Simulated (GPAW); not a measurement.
Entries from a set of simulations; values are calculated unless marked as measured.

```cif
data_gap
_symmetry_space_group_name_H-M 'R-3m:H'
_symmetry_Int_Tables_number 166
_cell_length_a 3.8860
_cell_length_b 3.8860
_cell_length_c 19.2924
_cell_angle_alpha 90.000
_cell_angle_beta 90.000
_cell_angle_gamma 120.000
_cell_volume 252.31
loop_
_atom_site_label
_atom_site_type_symbol
_atom_site_symmetry_multiplicity
_atom_site_Wyckoff_symbol
_atom_site_fract_x
_atom_site_fract_y
_atom_site_fract_z
_atom_site_occupancy
Ga1 Ga 6 c 0.66667 0.33333 0.76871 1
P1 P 6 c 0.33333 0.66667 0.72406 1
_calc_subject 'How the form of the self-energy moves the gap of GaP (R-3m)'
_calc_method 'DFT, LDA, plane waves, PAW (and 3 further levels or steps)'
_calc_program 'GPAW 26.7.0'
_calc_settings_of_one_run 'cutoff 450 eV, GPAW PAW setups 1.2.1 data release, 4×4×4 k-mesh, nbands 293'
_calc_cost '6 runs, 16 min in all on 4 MPI ranks of Arm Neoverse V1, shared host (the runs of this entry)'
_calc_notes 'The cell and positions are those that the Materials Project relaxed with its own functionals (PBE, PBE+U or r2SCAN), kept fixed. This is not the form that GaP usually takes at ambient conditions. Limits: no spin-orbit coupling. Bands and cutoff are finite, so the gap is not at the basis limit. The miss can reach some tenths of an eV and take either sign; the mesh is an error of its own. The program warns of a poor linear fit in the extrapolation of some level, so the extrapolated values are rough.'
_calc_g0w0_godby_needs_plasmon_pole '1.221 eV'
_calc_one_shot_hse06 '1.489 eV'
_calc_g0w0_extrapolated_in_the_cutoff '1.392 eV'
_calc_one_shot_pbe0 '2.123 eV'
_calc_g0w0_full_frequency_hilbert_transform '1.239 eV'
_calc_known_limits 'not at the basis limit; no spin-orbit coupling'
```

[Paths, hosts, dates, memory and timing lines, banners, echoed tables and standing remarks are left out of the program output.]

[Logs are printed without paths, hosts, clocks, repeated set-up lines and the standing remarks that a program may print on its own settings, such as how far it seeks lower states.]

[Runs of the session that timed out or met a known fault of the program may be left out.]

[Hosts, paths, dates, database ids (printed as entryN), source tags and the programs' standing remarks are cut or masked in the printed files.]
